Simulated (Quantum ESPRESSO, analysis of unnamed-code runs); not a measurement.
# LiBr (Fm-3m):V_Br, the line between charges +1/0 (Quantum ESPRESSO), part 2 of 2

How strongly does a change of charge (+1/0) at V_Br couple to the lattice of LiBr (Fm-3m)? Model: a cell of 32 host atoms with 1 Br taken out.

Quantum ESPRESSO 7.5; Quantum ESPRESSO plane-wave DFT, PBE, GBRV 1.5 PBE potentials; two charge states of a defect supercell and the line between their minima.

So far: The structure; Relaxation at charge +1.

### 3. Relaxation at charge 0

Level of this step: Quantum ESPRESSO plane-wave DFT, PBE, GBRV 1.5 PBE potentials; relaxation of all atoms of a defect supercell at fixed charge in a uniform background (Quantum ESPRESSO).

The state with one electron more starts from the ideal cell with other random displacements.

Contents of pw.in:

```
&CONTROL
  calculation = 'relax'
  prefix = 'pwscf'
  outdir = './tmp'
  pseudo_dir = './pseudo'
  tprnfor = .true.
  disk_io = 'low'
  nstep = 90
  forc_conv_thr = 0.00047
  etot_conv_thr = 0.0001
/
&SYSTEM
  ibrav = 0
  nat = 31
  ntyp = 2
  ecutwfc = 45
  ecutrho = 360
  nbnd = 85
  occupations = 'smearing'
  smearing = 'fd'
  degauss = 0.00073499
  nspin = 2
  starting_magnetization(1) = 0.1667
  starting_magnetization(2) = 0.0714
  tot_magnetization = 1
  nosym = .true.
/
&ELECTRONS
  conv_thr = 3d-08
  electron_maxstep = 100
  mixing_beta = 0.3
/
&IONS
  ion_dynamics = 'bfgs'
/
ATOMIC_SPECIES
Li     6.9400 li_pbe_v1.4.uspp.F.UPF
Br    79.9040 br_pbe_v1.4.uspp.F.UPF
CELL_PARAMETERS angstrom
  -5.5094140363    5.5094140363    5.5094140363
   5.5094140363   -5.5094140363    5.5094140363
   5.5094140363    5.5094140363   -5.5094140363
ATOMIC_POSITIONS crystal
Li     0.0007868116    0.0022264283    0.0014249158
Li    -0.0018262252    0.2459445360    0.7487146366
[... 3 atom lines left out ...]
Li     0.2506759330    0.2507161246    0.4994795231
Li     0.2484850606    0.5005999635    0.2493006041
[... 2 atom lines left out ...]
Li     0.4990339651    0.2499601092    0.2493170029
[... 1 atom line left out ...]
Li     0.4987755214    0.7447253962    0.7482548618
[... 2 atom lines left out ...]
Li     0.7495375354    0.5015897211    0.7518730244
Li     0.7501680321    0.7512778852    0.4984548911
[... 14 atom lines left out ...]
Br     0.7498240892    0.7496193161   -0.0006170955
K_POINTS gamma
```

Started as:

```sh
OMP_NUM_THREADS=1 mpirun -n 4 pw.x -in pw.in > pw.out
```

Log:

```text
[shortened: banners, details of potentials and solvers, and blank lines are left out]
[banner, memory and clock lines left out]
     gamma-point specific algorithms are used
     bravais-lattice index     =            0
     lattice parameter (alat)  =      18.0329  a.u.
     unit-cell volume          =    4514.1172 (a.u.)^3
     number of atoms/cell      =           31
     number of atomic types    =            2
     number of electrons       =       153.00 (up:  77.00, down:  76.00)
     number of Kohn-Sham states=           85
     kinetic-energy cutoff     =      45.0000  Ry
     charge density cutoff     =     360.0000  Ry
     scf convergence threshold =      3.0E-08
     mixing beta               =       0.3000
     number of iterations used =            8  plain     mixing
     energy convergence thresh.=      1.0E-04
     force convergence thresh. =      4.7E-04
     Exchange-correlation=  SLA  PW   PBX  PBC
                           (   1   4   3   4   0   0   0)
     nstep                     =           90
     crystal axes: (cart. coord. in units of alat)
               a(1) = (  -0.577350   0.577350   0.577350 )
               a(2) = (   0.577350  -0.577350   0.577350 )
               a(3) = (   0.577350   0.577350  -0.577350 )
     PseudoPot. # 1 for Li read from file:
     li_pbe_v1.4.uspp.F.UPF
     Pseudo is Ultrasoft, Zval =  3.0
     PseudoPot. # 2 for Br read from file:
     br_pbe_v1.4.uspp.F.UPF
     Pseudo is Ultrasoft + core correction, Zval =  7.0
[...]
atomic species   valence    mass     pseudopotential
     Li                3.00     6.94000     Li( 1.00)
[...]
number of bfgs steps    =  11
     energy             old  =    -937.5883987167 Ry
     energy             new  =    -937.5884273561 Ry
     CASE: energy            _new < energy            _old
     new trust radius        =       0.0091826836 bohr
[...]
ATOMIC_POSITIONS (crystal)
Li               0.0003830278        0.0004271123       -0.0000971014
[...]
Self-consistent Calculation
     iteration #  1     ecut=    45.00 Ry     beta= 0.30
     total energy              =    -937.58845972 Ry
     estimated scf accuracy    <       0.00001118 Ry
     total magnetization       =     1.00 Bohr mag/cell
[...]
iteration #  7     ecut=    45.00 Ry     beta= 0.30
[...]
k = 0.0000 0.0000 0.0000 ( 11608 PWs)   bands (ev):
   -42.8456 -42.8454 -42.8453 -42.8448 -42.8445 -42.8438 -42.8221 -42.8215
[...]
k = 0.0000 0.0000 0.0000 ( 11608 PWs)   bands (ev):
   -42.8388 -42.8387 -42.8385 -42.8381 -42.8377 -42.8371 -42.8217 -42.8211
[...]
the spin up/dw Fermi energies are     5.4088    2.1852 ev
!    total energy              =    -937.58846080 Ry
     estimated scf accuracy    <          2.0E-10 Ry
[...]
total magnetization       =     1.00 Bohr mag/cell
     absolute magnetization    =     1.04 Bohr mag/cell
     convergence has been achieved in   7 iterations
     Forces acting on atoms (cartesian axes, Ry/au):
     atom    1 type  1   force =    -0.00013076   -0.00006335   -0.00012201
[...]
Total force =     0.001504     Total SCF correction =     0.000029
[...]
bfgs converged in  13 scf cycles and  12 bfgs steps
[...]
End of BFGS Geometry Optimization
     Final energy             =    -937.5884608002 Ry
[...]
ATOMIC_POSITIONS (crystal)
Li               0.0003830278        0.0004271123       -0.0000971014
```

Hardware: 4 MPI ranks of Arm Neoverse V2, shared host.

Relaxation path:

| step | energy less that of the first step (eV) |
| --- | --- |
| 0 | 0.0000 |
| 1 | -0.0048 |
| 2 | -0.0098 |
| 3 | -0.0164 |
| 4 | -0.0246 |
| 5 | -0.0330 |
| 6 | -0.0375 |
| 7 | -0.0376 |
| 8 | -0.0377 |
| 9 | -0.0379 |
| 10 | -0.0382 |
| 11 | -0.0386 |
| 12 | -0.0390 |

The atoms that moved most (Å):

| atom | dx | dy | dz | length |
| --- | --- | --- | --- | --- |
| Br24 | -0.043 | 0.039 | 0.004 | 0.058 |
| Br26 | -0.007 | -0.028 | 0.040 | 0.049 |
| Br22 | 0.034 | 0.027 | -0.021 | 0.048 |
| Br28 | -0.012 | 0.012 | -0.041 | 0.045 |
| Br30 | 0.025 | 0.001 | -0.031 | 0.040 |
| Li12 | 0.036 | -0.007 | 0.015 | 0.040 |
| Br29 | 0.024 | -0.031 | 0.002 | 0.040 |
| Br21 | 0.021 | 0.000 | 0.030 | 0.037 |

The relaxed structure:

```
CELL_PARAMETERS angstrom
-5.50941 5.50941 5.50941
5.50941 -5.50941 5.50941
5.50941 5.50941 -5.50941
ATOMIC_POSITIONS crystal
Li 0.00038 0.00043 0.99990
Li 0.99888 0.24762 0.74886
Li 0.99859 0.49807 0.49831
Li 0.00084 0.74950 0.25137
Li 0.25000 0.99939 0.74963
Li 0.24793 0.24799 0.49879
Li 0.24730 0.50062 0.24683
Li 0.24923 0.75047 0.99871
Li 0.50056 0.99908 0.49912
Li 0.49933 0.24726 0.24680
Li 0.49939 0.49919 0.99765
Li 0.49945 0.74934 0.75090
Li 0.74919 0.00074 0.24920
Li 0.74942 0.25061 0.99840
Li 0.75253 0.50120 0.75296
Li 0.75221 0.75271 0.49862
Br 0.99969 0.99970 0.49887
Br 0.00357 0.25192 0.25052
Br 0.99982 0.50000 0.99926
Br 0.99533 0.74760 0.74715
Br 0.25180 0.00422 0.25133
Br 0.25171 0.25162 0.00255
Br 0.25121 0.49910 0.74639
Br 0.25157 0.74808 0.49954
Br 0.49954 0.99961 0.99880
Br 0.50012 0.25194 0.74690
Br 0.49912 0.74769 0.25058
Br 0.74753 0.99546 0.74685
Br 0.74771 0.25167 0.49906
Br 0.74749 0.49976 0.25114
Br 0.74760 0.74789 0.99554
```

Levels next to the filling edge at the end (bands from 1, the run's own zero):

| spin | band | energy (eV) | filled by count |
| --- | --- | --- | --- |
| up | 73 | 1.302 | yes |
| up | 74 | 1.513 | yes |
| up | 75 | 1.514 | yes |
| up | 76 | 1.516 | yes |
| up | 77 | 5.083 | yes |
| up | 78 | 6.969 | no |
| up | 79 | 7.884 | no |
| up | 80 | 7.893 | no |
| up | 81 | 7.899 | no |
| up | 82 | 7.902 | no |
| down | 72 | 1.312 | yes |
| down | 73 | 1.312 | yes |
| down | 74 | 1.518 | yes |
| down | 75 | 1.519 | yes |
| down | 76 | 1.521 | yes |
| down | 77 | 5.822 | no |
| down | 78 | 7.190 | no |
| down | 79 | 7.907 | no |
| down | 80 | 7.943 | no |
| down | 81 | 7.946 | no |

From the first step to the last the energy fell by 0.039 eV, and the largest move was 0.06 Å (Br24).

### 4. Single points along the line

The straight line between the two minima reduces the change of structure to one coordinate; points past both ends test how harmonic the wells are.

R(λ) = R₀ + λ (R₁ − R₀), centre of mass held: λ = 0 is the minimum of charge 0, λ = 1 that of charge +1. One of the runs, charge +1 at λ = 0:

Contents of pw.in:

```
&CONTROL
  calculation = 'scf'
  prefix = 'pwscf'
  outdir = './tmp'
  pseudo_dir = './pseudo'
  tprnfor = .true.
  disk_io = 'low'
/
&SYSTEM
  ibrav = 0
  nat = 31
  ntyp = 2
  ecutwfc = 45
  ecutrho = 360
  nbnd = 84
  occupations = 'smearing'
  smearing = 'fd'
  degauss = 0.00073499
  tot_charge = 1
  nosym = .true.
/
&ELECTRONS
  conv_thr = 3d-08
  electron_maxstep = 100
  mixing_beta = 0.5
  startingpot = 'file'
  startingwfc = 'file'
/
ATOMIC_SPECIES
Li     6.9400 li_pbe_v1.4.uspp.F.UPF
Br    79.9040 br_pbe_v1.4.uspp.F.UPF
CELL_PARAMETERS angstrom
  -5.5094140363    5.5094140363    5.5094140363
   5.5094140363   -5.5094140363    5.5094140363
   5.5094140363    5.5094140363   -5.5094140363
ATOMIC_POSITIONS crystal
Li     0.0003830278    0.0004271123   -0.0000971014
Li    -0.0011168899    0.2476213981    0.7488649698
[... 3 atom lines left out ...]
Li     0.2479290112    0.2479934037    0.4987936256
Li     0.2472976627    0.5006178092    0.2468346699
[... 2 atom lines left out ...]
Li     0.4993253056    0.2472564591    0.2467975572
[... 1 atom line left out ...]
Li     0.4994518810    0.7493408200    0.7509029045
[... 2 atom lines left out ...]
Li     0.7525268653    0.5011959908    0.7529633105
Li     0.7522067303    0.7527050733    0.4986187840
[... 14 atom lines left out ...]
Br     0.7476014483    0.7478926362   -0.0044586745
K_POINTS gamma
```

Log:

```text
[shortened: banners, details of potentials and solvers, and blank lines are left out]
[banner, memory and clock lines left out]
     gamma-point specific algorithms are used
     bravais-lattice index     =            0
     lattice parameter (alat)  =      18.0329  a.u.
     unit-cell volume          =    4514.1172 (a.u.)^3
     number of atoms/cell      =           31
     number of atomic types    =            2
     number of electrons       =       152.00
     number of Kohn-Sham states=           84
     kinetic-energy cutoff     =      45.0000  Ry
     charge density cutoff     =     360.0000  Ry
     scf convergence threshold =      3.0E-08
     mixing beta               =       0.5000
     number of iterations used =            8  plain     mixing
     Exchange-correlation=  SLA  PW   PBX  PBC
                           (   1   4   3   4   0   0   0)
     crystal axes: (cart. coord. in units of alat)
               a(1) = (  -0.577350   0.577350   0.577350 )
[...]
The initial density is read from file :
     ./tmp/pwscf.save/charge-density
     Self-consistent Calculation
     iteration #  1     ecut=    45.00 Ry     beta= 0.50
[...]
total energy              =    -938.66190201 Ry
     estimated scf accuracy    <       9.27724396 Ry
     iteration #  2     ecut=    45.00 Ry     beta= 0.50
[...]
total energy              =    -937.96013168 Ry
     estimated scf accuracy    <       0.00000004 Ry
     iteration # 11     ecut=    45.00 Ry     beta= 0.50
[...]
k = 0.0000 0.0000 0.0000 ( 11608 PWs)   bands (ev):
   -42.9910 -42.9786 -42.9734 -42.9714 -42.9665 -42.9660 -42.6679 -42.6677
[...]
the Fermi energy is     4.9718 ev
!    total energy              =    -937.96013169 Ry
     estimated scf accuracy    <          4.6E-09 Ry
[...]
convergence has been achieved in  11 iterations
     Forces acting on atoms (cartesian axes, Ry/au):
     atom    1 type  1   force =    -0.00016011   -0.00007648   -0.00011629
[...]
Total force =     0.061551     Total SCF correction =     0.000170
```

Energies over each state's relaxed minimum (eV):

| λ | Q (amu½ Å) | charge +1 | charge 0 |
| --- | --- | --- | --- |
| -0.4 | -0.723 | 0.8361 | 0.0386 |
| 0 | 0.000 | 0.4376 | 0.0000 |
| 0.5 | 0.903 | 0.1132 | 0.0534 |
| 1 | 1.807 | 0.0000 | 0.2305 |
| 1.4 | 2.530 | 0.0879 | 0.4865 |

### 5. Configuration-coordinate diagram

Each curve is fitted by a parabola E = ½ Ω² Q² through its minimum; S = relaxation energy / ħΩ.

ΔQ = 1.807 amu½ Å, ΔR = 0.566 Å, modal mass 10.2 amu.

| state | ħΩ (meV) | relaxation energy (eV) | S | largest miss (meV) |
| --- | --- | --- | --- | --- |
| charge +1 | 33.2 | 0.438 | 13.19 | 19.1 |
| charge 0 | 25.0 | 0.231 | 9.22 | 13.6 |

### 6. What came out

```yaml
delta_q: 1.81 amu½ Å
relaxation_energy_of_charge_plus_1: 0.44 eV
relaxation_energy_of_charge_0: 0.23 eV
huang_rhys_factor_of_charge_0: 9.2
```

What this shows: The change of charge moves the atoms by ΔQ = 1.81 amu½ Å, and the cell's lattice takes up 0.44 eV (charge +1) and 0.23 eV (charge 0). From the minimum of charge 0 to that of charge +1 the largest moves are 0.22 to 0.24 Å, by 6 Li atoms, 2.8 Å from the defect's centre. These are differences at fixed charge from uncorrected cell energies; ions beyond the cell can't answer, so in an ionic host they are too small. No level is placed here, since that needs the host's edges and a correction. Limits: one start from small random displacements, which can miss a deeper distorted minimum; one cell of 31 atoms at the zone centre, images 9.5 Å apart; that one point can miss the host's band edges, so a level near an edge may be bound by the sampling alone; PBE makes the gap too small and tends to spread out bound carriers.

[Logs are printed without paths, hosts, clocks, repeated set-up lines and the standing remarks that a program may print on its own settings, such as how far it seeks lower states.]

[Hosts, paths, dates, database ids (printed as entryN), source tags and the programs' standing remarks are cut or masked in the printed files.]
